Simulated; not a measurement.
In doubt: one-shot GW on d or f shells is unsure, so the values of those runs are not to be relied on.

Rows from a G0W0 calculation on Cs2CoAgF6 (Fm-3m) (G0W0 on PBE+U, plane waves, PAW; PAW set soft_1; 2×2×2 mesh, 746 empty bands, screening to 150 eV, PAW set soft_1 files), in eV. Spin-orbit coupling is left out.

```tsv
row	k	band	start	Σx	Σc at the solution	Vxc
A	(0.000, -0.500, -0.500)	c2	7.134	-24.574	-6.388	-32.778
B	(0.000, -0.500, -0.500)	v1	5.428	-42.135	8.559	-32.907
C	Γ	v1	5.445	-41.849	8.437	-32.727
D	Γ	c3	7.908	-7.591	-4.151	-12.611
E	(0.000, -0.500, -0.500)	c1	6.311	-19.798	-6.259	-27.765
F	Γ	c1	7.130	-24.544	-6.379	-32.735
```

Question: Work out each quasiparticle level and how far it moved.

The quasiparticle equation reads E = start + Σx + Σc(E) − Vxc.

```tsv
row	E (eV)	shift (eV)
A	8.949	+1.815
B	4.759	−0.668
C	4.760	−0.685
D	8.777	+0.869
E	8.019	+1.708
F	8.942	+1.812
```

Limits: not at the basis limit; no spin polarisation; d shell near the gap, gap tends to lie low; d states lean on the start; no spin-orbit coupling; coarse k mesh.

Run time: 15 s on 1 × NVIDIA H100 80GB HBM3 (shared by up to 6 runs) with 2 threads of AMD EPYC 7R13 (Zen 3), shared host (G0W0, PBE+U, Cs2CoAgF6, 10 atoms, k-mesh 2×2×2, cutoff 420 eV, 746 empty bands, screening cutoff 150 eV, contour deformation).

[Paths, hosts, dates, memory and timing lines, banners, echoed tables and standing remarks are left out of the program output.]

[Logs are printed without paths, hosts, clocks, repeated set-up lines and the standing remarks that a program may print on its own settings, such as how far it seeks lower states.]

[Runs of the session that timed out or met a known fault of the program may be left out.]

[Cells called generated may have been cut or substituted from an entry of the Crystallography Open Database or the Materials Project.]

[Hosts, paths, dates, database ids (printed as entryN), source tags and the programs' standing remarks are cut or masked in the printed files.]
